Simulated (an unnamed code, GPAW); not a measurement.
## MgCd2P2 (model structure): optical spectrum from first principles

Aim: the dielectric function of MgCd2P2 (model structure), and the optical constants that follow from it. The cell was made here by substitution or stacking, whether or not such a phase is known. It was built so: All As replaced by P and Ca replaced by Mg in the P-3m1 structure of CaCd2As2. The cell is first relaxed with the unnamed code.

Calculated with GPAW 26.7.0; DFT, PBE, plane-wave PAW (GPAW data sets), scalar-relativistic, RPA, optical limit.

### Step 1. Starting point

The structure is trigonal, space group P-3m1 (No. 164). The conventional cell has a = 4.059 Å, b = 4.059 Å, c = 6.641 Å, α = 90.00°, β = 90.00°, γ = 120.00°. Cd has 4 P at 2.49 to 2.62 Å nearest. Nearest to P lie 4 Cd at 2.49 to 2.62 Å and 3 Mg at 2.83 Å. Nearest to Mg lie 6 P at 2.83 Å. All As replaced by P and Ca replaced by Mg in the P-3m1 structure of CaCd2As2. Farther neighbours are not listed.

### Step 2. Relaxation

The structure was built or cut out here, so it is relaxed before any spectrum is computed.

This step: DFT, PBE, plane-wave PAW, default files, scalar-relativistic, relaxation (unnamed code).

Input file input.yaml:

```yaml
crystal:
  lattice:
    - [4.0588602568, 0.0, 0.0]
    - [-2.0294301284, 3.5150760928, 0.0]
    - [0.0, 0.0, 6.64059487]
  atoms:
    - { symbol: Cd, position: [0.6666666667, 0.3333333333, 0.3669] }
    - { symbol: Cd, position: [0.3333333333, 0.6666666667, 0.6331] }
    - { symbol: P, position: [0.6666666667, 0.3333333333, 0.7618] }
    - { symbol: P, position: [0.3333333333, 0.6666666667, 0.2382] }
    - { symbol: Mg, position: [0.0, 0.0, 0.0] }
kpoints:
  mp_grid: { grid: [6, 6, 4] }
scf:
  occupations: { method: fermi_dirac, width: 0.05 }
hamiltonian:
  xc: pbe
output:
  forces: true
  stress: true
relax:
  f_tol: 0.02
  max_steps: 50
  cell: {}
```

On the command line:

```
> dft run input.yaml --threads 1 --pin off --max-ram 4096MiB --backend cpu --events-out ev --progress --plain --runs-dir out
```

Numbers of over 12 decimals in the logs are rounded to 6 here.

Log:

```text
Engine: dft, aarch64-unknown-linux-gnu
Pseudopotentials: kind: paw
Pseudopotential: Cd, paw, valence charge 20, recommended cutoff 420 eV (normal), Cd.paw
Pseudopotential: P, paw, valence charge 5, recommended cutoff 420 eV (normal), P.paw
Pseudopotential: Mg, paw, valence charge 10, recommended cutoff 420 eV (normal), Mg.paw
Functional definition: PBE
  parameter kappa = 0.804
  parameter beta = 0.066725
  exchange = pbe_x(kappa = kappa, mu = beta*pi^2/3)
  correlation = pbe_c(beta = beta)
Crystal: 5 atoms, lattice volume = 94.743 Å³
Basis set: ecut = 420 eV, 1811 PW (Γ), exchange–correlation on 60×60×90 points (8 copies of the dense FFT grid, shifted against one another)
Bands: 36, of which v1, the nominal top of the filled ones, is band 30 counted from 1 (29 counted from 0)
Symmetry: 12 space group operations
Space group: P-3m1 (ITA 164), of the structure as read, at distance tolerance 4.6e-5 Å
k-points: 24 of 144
Non-local potential: Cd, projectors of the file, l = 0: 3, l = 1: 2, l = 2: 2, l = 3: 1
Non-local potential: P, projectors of the file, l = 0: 2, l = 1: 2, l = 2: 2
Non-local potential: Mg, projectors of the file, l = 0: 3, l = 1: 2, l = 2: 1
PAW form: soft (Blöchl's): semilocal exchange-correlation on the pseudo side does not see the compensation charge
PAW one-centre angular grid: Cd, 590 points (default); XC on 64 Gauss nodes
PAW one-centre angular grid: P, 110 points (default); XC on 64 Gauss nodes
PAW one-centre angular grid: Mg, 110 points (default); XC on 64 Gauss nodes
Initial density: superposition of atomic densities (neutral atoms: chi_scale 0, normalization atom), corrected by the library's trained network
Initial wavefunctions: pseudopotential atomic-orbital guess
Functional: x = pbe(κ = 0.804, μ = 0.219515), c = pbe(β = 0.066725)
SCF iter   1: F=—  HF=-19944.642485 eV  |F-HF|=—  |Δ(HF+E_count)|=         —  Δρ=1.38e-3  dr2=4.15e-3  ethr=1.77e-3  ⟨swp⟩=7.2  Hψ=3599  notcnv=0
preconditioner: auto → Resta (q_TF=auto, 2.528 Å⁻¹)  ε∞=5.4  [insulator: Δε(μ)=0.654 eV  Ē_g=10.878 eV  σ=0.050 eV  W_gap=1.00  n_scr=22 (ndim 8)  ℏωp=22.9 eV  f_vac=0.012  D(μ)=0.00/eV (n_scr^D=0)  ε∞_Penn≈5.4]
SCF iter   2: F=—  HF=-19944.643222 eV  |F-HF|=—  |Δ(HF+E_count)|=   7.38e-4  Δρ=6.67e-4  dr2=5.91e-4  ethr=6.92e-6  ⟨swp⟩=2.4  Hψ=1581  notcnv=0  defer=7
SCF iter   3: F=—  HF=-19944.643209 eV  |F-HF|=—  |Δ(HF+E_count)|=   1.35e-5  Δρ=2.58e-4  dr2=7.48e-5  ethr=9.85e-7  ⟨swp⟩=2.0  Hψ=1124  notcnv=0  defer=7
SCF iter   4: F=—  HF=-19944.643272 eV  |F-HF|=—  |Δ(HF+E_count)|=   6.27e-5  Δρ=8.29e-5  dr2=5.61e-6  ethr=1.25e-7  ⟨swp⟩=2.0  Hψ=1477  notcnv=0  defer=7
SCF iter   5: F=—  HF=-19944.643271 eV  |F-HF|=—  |Δ(HF+E_count)|=   3.33e-7  Δρ=2.56e-5  dr2=5.27e-7  ethr=9.35e-9  ⟨swp⟩=2.0  Hψ=1510  notcnv=0  defer=7
SCF iter   6: F=-19944.643271 eV  HF=-19944.643271 eV  |F-HF|=1.84e-8  |Δ(HF+E_count)|=   1.68e-7  Δρ=8.60e-6  dr2=5.42e-8  ethr=1.67e-10  ⟨swp⟩=5.0  Hψ=2917  notcnv=0
SCF 1 converged in 6 iterations: F = -19944.643271 eV  dr2 = 5.42e-8
  greatest PAW one-centre occupation: 1.000 electrons in one spin orbital (limit 2), on the Cd atom at site 1 (counted from 0), in its partial waves of l = 0
relax step   1: F+E_penalty+E_count = -19944.64327139 eV  Δ(F+E_penalty+E_count) = +0.000e0 eV  max|allowed force component| = 1.681e0 eV/Å  Δτ_max = 0.0000 Å  P = +11.211 GPa  Ω = 94.743 Å³  (6 SCF iters, dr2 threshold 1.00e-7 eV, accepted)
Crystal: 5 atoms, lattice volume = 104.930 Å³
Basis set: ecut = 420 eV, 2045 PW (Γ), exchange–correlation on 60×60×90 points (8 copies of the dense FFT grid, shifted against one another)
Initial density: handed on by an earlier stage of this run
Initial wavefunctions: those handed on with the density
iter 1 solved again at ethr=1.90e-4 eV; its pass at ethr=3.10e-3 eV (dr2=1.14e-1 eV) is discarded
SCF iter   1: F=—  HF=-19945.171557 eV  |F-HF|=—  |Δ(HF+E_count)|=         —  Δρ=8.66e-3  dr2=1.16e-1  ethr=1.90e-4  ⟨swp⟩=1.7  Hψ=4801  notcnv=0
preconditioner: auto → Resta (q_TF=auto, 2.486 Å⁻¹)  ε∞=5.4  [insulator: Δε(μ)=0.483 eV  Ē_g=10.339 eV  σ=0.050 eV  W_gap=0.98  n_scr=22 (ndim 8)  ℏωp=21.7 eV  f_vac=0.031  D(μ)=0.04/eV (n_scr^D=0)  ε∞_Penn≈5.4]
SCF iter   2: F=—  HF=-19945.143685 eV  |F-HF|=—  |Δ(HF+E_count)|=   2.79e-2  Δρ=3.61e-3  dr2=1.83e-2  ethr=1.90e-4  ⟨swp⟩=2.3  Hψ=1351  notcnv=0
SCF iter   3: F=—  HF=-19945.141068 eV  |F-HF|=—  |Δ(HF+E_count)|=   2.62e-3  Δρ=1.30e-3  dr2=2.21e-3  ethr=3.04e-5  ⟨swp⟩=2.0  Hψ=1141  notcnv=0
SCF iter   4: F=—  HF=-19945.141678 eV  |F-HF|=—  |Δ(HF+E_count)|=   6.11e-4  Δρ=4.07e-4  dr2=2.77e-4  ethr=3.68e-6  ⟨swp⟩=2.1  Hψ=1227  notcnv=0
SCF iter   5: F=—  HF=-19945.141889 eV  |F-HF|=—  |Δ(HF+E_count)|=   2.11e-4  Δρ=1.35e-4  dr2=2.42e-5  ethr=4.62e-7  ⟨swp⟩=2.0  Hψ=1237  notcnv=0
SCF iter   6: F=—  HF=-19945.141925 eV  |F-HF|=—  |Δ(HF+E_count)|=   3.53e-5  Δρ=3.42e-5  dr2=2.84e-6  ethr=4.04e-8  ⟨swp⟩=2.1  Hψ=1270  notcnv=0
SCF iter   7: F=-19945.141928 eV  HF=-19945.141928 eV  |F-HF|=1.02e-7  |Δ(HF+E_count)|=   3.10e-6  Δρ=8.44e-6  dr2=1.00e-7  ethr=8.33e-10  ⟨swp⟩=5.1  Hψ=2965  notcnv=0
SCF 2 converged in 7 iterations: F = -19945.141928 eV  dr2 = 1.00e-7
relax step   2: F+E_penalty+E_count = -19945.14192776 eV  Δ(F+E_penalty+E_count) = -4.987e-1 eV  max|allowed force component| = 2.563e-1 eV/Å  Δτ_max = 0.1413 Å  P = -0.094 GPa  Ω = 104.930 Å³  energy of the carried Pulay correction = -2.657e-3 eV  (7 SCF iters, dr2 threshold 5.00e-7 eV, accepted)
Crystal: 5 atoms, lattice volume = 105.757 Å³
Basis set: ecut = 420 eV, 2069 PW (Γ), exchange–correlation on 60×60×90 points (8 copies of the dense FFT grid, shifted against one another)
iter 1 solved again at ethr=8.84e-6 eV; its pass at ethr=3.10e-3 eV (dr2=5.30e-3 eV) is discarded
SCF iter   1: F=—  HF=-19945.170898 eV  |F-HF|=—  |Δ(HF+E_count)|=         —  Δρ=2.42e-3  dr2=5.50e-3  ethr=8.84e-6  ⟨swp⟩=2.1  Hψ=4557  notcnv=0
preconditioner: auto → Resta (q_TF=auto, 2.482 Å⁻¹)  ε∞=5.5  [insulator: Δε(μ)=0.456 eV  Ē_g=10.236 eV  σ=0.050 eV  W_gap=0.97  n_scr=22 (ndim 8)  ℏωp=21.7 eV  f_vac=0.020  D(μ)=0.02/eV (n_scr^D=0)  ε∞_Penn≈5.5]
SCF iter   2: F=—  HF=-19945.170299 eV  |F-HF|=—  |Δ(HF+E_count)|=   5.99e-4  Δρ=1.37e-3  dr2=1.75e-3  ethr=8.84e-6  ⟨swp⟩=1.7  Hψ=898  notcnv=0
SCF iter   3: F=—  HF=-19945.170098 eV  |F-HF|=—  |Δ(HF+E_count)|=   2.00e-4  Δρ=2.34e-4  dr2=8.72e-5  ethr=2.91e-6  ⟨swp⟩=2.0  Hψ=1238  notcnv=0
SCF iter   4: F=—  HF=-19945.170116 eV  |F-HF|=—  |Δ(HF+E_count)|=   1.75e-5  Δρ=9.96e-5  dr2=8.22e-6  ethr=1.45e-7  ⟨swp⟩=2.0  Hψ=1301  notcnv=0
SCF iter   5: F=—  HF=-19945.170116 eV  |F-HF|=—  |Δ(HF+E_count)|=   8.74e-8  Δρ=3.54e-5  dr2=1.09e-6  ethr=1.37e-8  ⟨swp⟩=2.0  Hψ=1496  notcnv=0
SCF iter   6: F=-19945.170116 eV  HF=-19945.170116 eV  |F-HF|=2.73e-8  |Δ(HF+E_count)|=   2.28e-7  Δρ=5.96e-6  dr2=4.95e-8  ethr=8.33e-10  ⟨swp⟩=4.3  Hψ=2784  notcnv=0
SCF 3 converged in 6 iterations: F = -19945.170116 eV  dr2 = 4.95e-8
relax step   3: F+E_penalty+E_count = -19945.17011609 eV  Δ(F+E_penalty+E_count) = -2.819e-2 eV  max|allowed force component| = 4.805e-2 eV/Å  Δτ_max = 0.0579 Å  P = -0.464 GPa  Ω = 105.757 Å³  energy of the carried Pulay correction = -2.861e-3 eV  (6 SCF iters, dr2 threshold 5.00e-7 eV, accepted)
[...]
relax step   4: F+E_penalty+E_count = -19945.17269828 eV  Δ(F+E_penalty+E_count) = -2.582e-3 eV  max|allowed force component| = 1.912e-2 eV/Å  Δτ_max = 0.0087 Å  P = -0.084 GPa  Ω = 104.974 Å³  energy of the carried Pulay correction = -2.668e-3 eV  (5 SCF iters, dr2 threshold 5.00e-7 eV, accepted)
[...]
relax step   5: F+E_penalty+E_count = -19945.17305003 eV  Δ(F+E_penalty+E_count) = -3.517e-4 eV  max|allowed force component| = 4.118e-3 eV/Å  Δτ_max = 0.0033 Å  P = +0.015 GPa  Ω = 104.734 Å³  energy of the carried Pulay correction = -2.608e-3 eV  (5 SCF iters, dr2 threshold 1.06e-7 eV, accepted)
Basis set: ecut = 420 eV, 1997 PW (Γ), exchange–correlation on 60×60×96 points (8 copies of the dense FFT grid, shifted against one another)
Initial wavefunctions: pseudopotential atomic-orbital guess (no wavefunctions were taken with the density)
iter 1 solved again at ethr=8.05e-8 eV; its pass at ethr=3.10e-3 eV (dr2=4.83e-5 eV) is discarded
SCF iter   1: F=—  HF=-19945.175620 eV  |F-HF|=—  |Δ(HF+E_count)|=         —  Δρ=1.88e-4  dr2=6.03e-6  ethr=8.05e-8  ⟨swp⟩=4.1  Hψ=5935  notcnv=0
preconditioner: auto → Resta (q_TF=auto, 2.486 Å⁻¹)  ε∞=5.5  [insulator: Δε(μ)=0.481 eV  Ē_g=10.259 eV  σ=0.050 eV  W_gap=0.98  n_scr=22 (ndim 8)  ℏωp=21.8 eV  f_vac=0.019  D(μ)=0.01/eV (n_scr^D=0)  ε∞_Penn≈5.5]
SCF iter   2: F=—  HF=-19945.175635 eV  |F-HF|=—  |Δ(HF+E_count)|=   1.48e-5  Δρ=8.91e-5  dr2=1.55e-6  ethr=1.00e-8  ⟨swp⟩=2.0  Hψ=1412  notcnv=0
SCF iter   3: F=—  HF=-19945.175637 eV  |F-HF|=—  |Δ(HF+E_count)|=   1.87e-6  Δρ=2.40e-5  dr2=1.07e-7  ethr=2.58e-9  ⟨swp⟩=2.2  Hψ=1247  notcnv=0
SCF iter   4: F=—  HF=-19945.175637 eV  |F-HF|=—  |Δ(HF+E_count)|=   3.64e-7  Δρ=1.81e-6  dr2=1.79e-9  ethr=1.79e-10  ⟨swp⟩=2.0  Hψ=1307  notcnv=0
SCF iter   5: F=—  HF=-19945.175637 eV  |F-HF|=—  |Δ(HF+E_count)|=   2.40e-9  Δρ=4.44e-7  dr2=3.81e-10  ethr=2.99e-12  ⟨swp⟩=2.6  Hψ=1464  notcnv=0
SCF iter   6: F=—  HF=-19945.175637 eV  |F-HF|=—  |Δ(HF+E_count)|=  2.91e-10  Δρ=1.67e-7  dr2=5.46e-11  ethr=1.00e-12  ⟨swp⟩=2.0  Hψ=1104  notcnv=0
SCF iter   7: F=-19945.175637 eV  HF=-19945.175637 eV  |F-HF|=0.00e0  |Δ(HF+E_count)|=  5.82e-11  Δρ=2.49e-8  dr2=6.65e-13  ethr=1.00e-12  ⟨swp⟩=4.6  Hψ=2749  notcnv=0
SCF 6 converged in 7 iterations: F = -19945.175637 eV  dr2 = 6.65e-13
relax step   6: F+E_penalty+E_count = -19945.17563721 eV  Δ(F+E_penalty+E_count) = -2.587e-3 eV  max|allowed force component| = 4.155e-3 eV/Å  Δτ_max = 0.0000 Å  P = +0.020 GPa  Ω = 104.734 Å³  stress off target by 2.95e-2 GPa  SCF on the basis re-selected at this cell (its energy is not comparable with the rows above)  (7 SCF iters)
basis re-selected at this cell: Δ(F+E_penalty+E_count) = -2.587e-3 eV, ΔP = +0.005 GPa vs the last step (what re-selecting the basis moved, of the pressure what is left beyond the Pulay correction that the steps carried, after the strain that the cell walked since its last selection, with what the two solves' SCF thresholds leave and, on support functions, any second-order correction that the steps lacked; it is no measure of the basis error at this ecutwfc). The dense FFT grid was sized anew with the basis: this SCF ran on 30×30×48 points, the steps before it on 30×30×45, so part of this shift can come from that change (see relax.cell in the input reference). [rest of the remark cut]
SCF converged after 7 iterations
Free energy (F): -19945.175637 eV
Harris-Foulkes:  -19945.175637 eV  (|F-HF|=0.00e0)
Internal energy: -19945.175403 eV  (E = F + TS)
E sigma→0 (E₀):  -19945.175520 eV
Entropy (-TS):   -0.000234 eV (-0.047 meV/atom)
Fermi energy:    9.722653 eV
--- Per-component energies (eV) ---
  E_band       = -1259.269467
  E_kinetic    = 1224.049426
  E_local      = -9348.096119  (includes V_loc(G=0)·N_el)
  E_nonlocal   = 228.887302
  E_hartree    = 4180.543619
  E_xc         = -505.687490
  E_vxc        = -602.623137  (∫ρ·V_xc dr)
  E_paw        = -9596.976283  (= ΣΔE_a)
  E_vpaw       = -1122.574234  (= ΣTr[D̂ρ^β])
  E_aug_tail   = 0.000029  (compensation charges beyond the density's cutoff)
  E_ewald      = -6127.895887
  E_smearing   = -0.000234  (= −TS)
  E_closure    = 0.000000  (closes the sum)
  Σ components = -19945.175637   (vs F -19945.175637, Δ=0.00e0)
--- Forces (eV/Å), atoms counted from 1 ---
  atom   1  Cd     0.00000000     0.00000000     0.00415542
  atom   2  Cd    -0.00000000    -0.00000000    -0.00415542
  atom   3  P     -0.00000000     0.00000000     0.00326342
  atom   4  P     -0.00000000    -0.00000000    -0.00326342
  atom   5  Mg    -0.00000000    -0.00000000     0.00000000
  max |Σ_I F_I| component: 9.25e-18 eV/Å
--- Stress (GPa, compression-positive) ---
        0.029540      -0.000000       0.000000
       -0.000000       0.029540      -0.000000
        0.000000      -0.000000       0.000118
  P = ⅓ Tr σ = 0.0197 GPa (0.197 kbar)
--- Relaxed structure (5 steps of the walk, 5 accepted, 1 SCFs on fresh bases) ---
  F+E_penalty+E_count = -19945.17563721 eV   max|allowed force component| = 4.155e-3 eV/Å   (the final SCF, on the basis selected at the relaxed cell)
  cell:  # Å, volume = 104.7335 Å³
    - [4.210347, 0, 0]
    - [-2.105174, 3.646268, 0]
    - [0, 0, 6.822118]
  atoms:
    - { symbol: Cd, position: [0.666667, 0.333333, 0.362731] }
    - { symbol: Cd, position: [0.333333, 0.666667, 0.637269] }
    - { symbol: P, position: [0.666667, 0.333333, 0.783067] }
    - { symbol: P, position: [0.333333, 0.666667, 0.216933] }
    - { symbol: Mg, position: [0, 0, 0] }
```

The job ended after 24 s (1 thread of Arm Neoverse V1, shared host; peak memory 0.39 GiB).

Step by step:

| step | energy less that of the first step (eV) | largest force component (eV/Å) | pressure (GPa) | volume (Å³) |
| --- | --- | --- | --- | --- |
| 1 | 0.0000 | 1.6809 | 11.21 | 94.74 |
| 2 | -0.4987 | 0.2563 | -0.09 | 104.93 |
| 3 | -0.5268 | 0.0480 | -0.46 | 105.76 |
| 4 | -0.5294 | 0.0191 | -0.08 | 104.97 |
| 5 | -0.5298 | 0.0041 | 0.02 | 104.73 |
| 6* | -0.5324 | 0.0042 | 0.02 | 104.73 |

Relaxation steps marked * repeat the geometry before them on a plane-wave basis chosen anew for their cell, so energy and pressure can jump there.

The run keeps the 12 symmetry operations that it works with, so distortions that break them were not tested.

| conventional cell, symmetrised | before | after | change |
| --- | --- | --- | --- |
| a (Å) | 4.059 | 4.210 | +3.7 % |
| b (Å) | 4.059 | 4.210 | +3.7 % |
| c (Å) | 6.641 | 6.822 | +2.7 % |
| volume (Å³/atom) | 18.95 | 20.95 | +10.5 % |

The atoms that moved most (Å, as changes of fractional coordinates times the final cell):

| atom | dx | dy | dz | length |
| --- | --- | --- | --- | --- |
| P3 | 0.000 | 0.000 | 0.145 | 0.145 |
| P4 | 0.000 | 0.000 | -0.145 | 0.145 |
| Cd2 | 0.000 | 0.000 | 0.028 | 0.028 |
| Cd1 | 0.000 | 0.000 | -0.028 | 0.028 |

The relaxed structure:

```cif
data_structure
_symmetry_space_group_name_H-M 'P 1'
_symmetry_Int_Tables_number 1
_cell_length_a 4.2103
_cell_length_b 4.2103
_cell_length_c 6.8221
_cell_angle_alpha 90.000
_cell_angle_beta 90.000
_cell_angle_gamma 120.000
_cell_volume 104.73
loop_
_atom_site_label
_atom_site_type_symbol
_atom_site_fract_x
_atom_site_fract_y
_atom_site_fract_z
_atom_site_occupancy
Cd1 Cd 0.66667 0.33333 0.36273 1
Cd2 Cd 0.33333 0.66667 0.63727 1
P3 P 0.66667 0.33333 0.78307 1
P4 P 0.33333 0.66667 0.21693 1
Mg5 Mg 0.00000 0.00000 0.00000 1
```

The relaxation ends with a largest force component of 0.0042 eV/Å and a pressure of 0.02 GPa.

(Part 1 of 3 ends here.)

[Machine, clock and banner lines and Python warnings are left out of the logs.]

[Logs are printed without paths, hosts, clocks, repeated set-up lines and the standing remarks that a program may print on its own settings, such as how far it seeks lower states.]

[Hosts, paths, dates, database ids (printed as entryN), source tags and the programs' standing remarks are cut or masked in the printed files.]
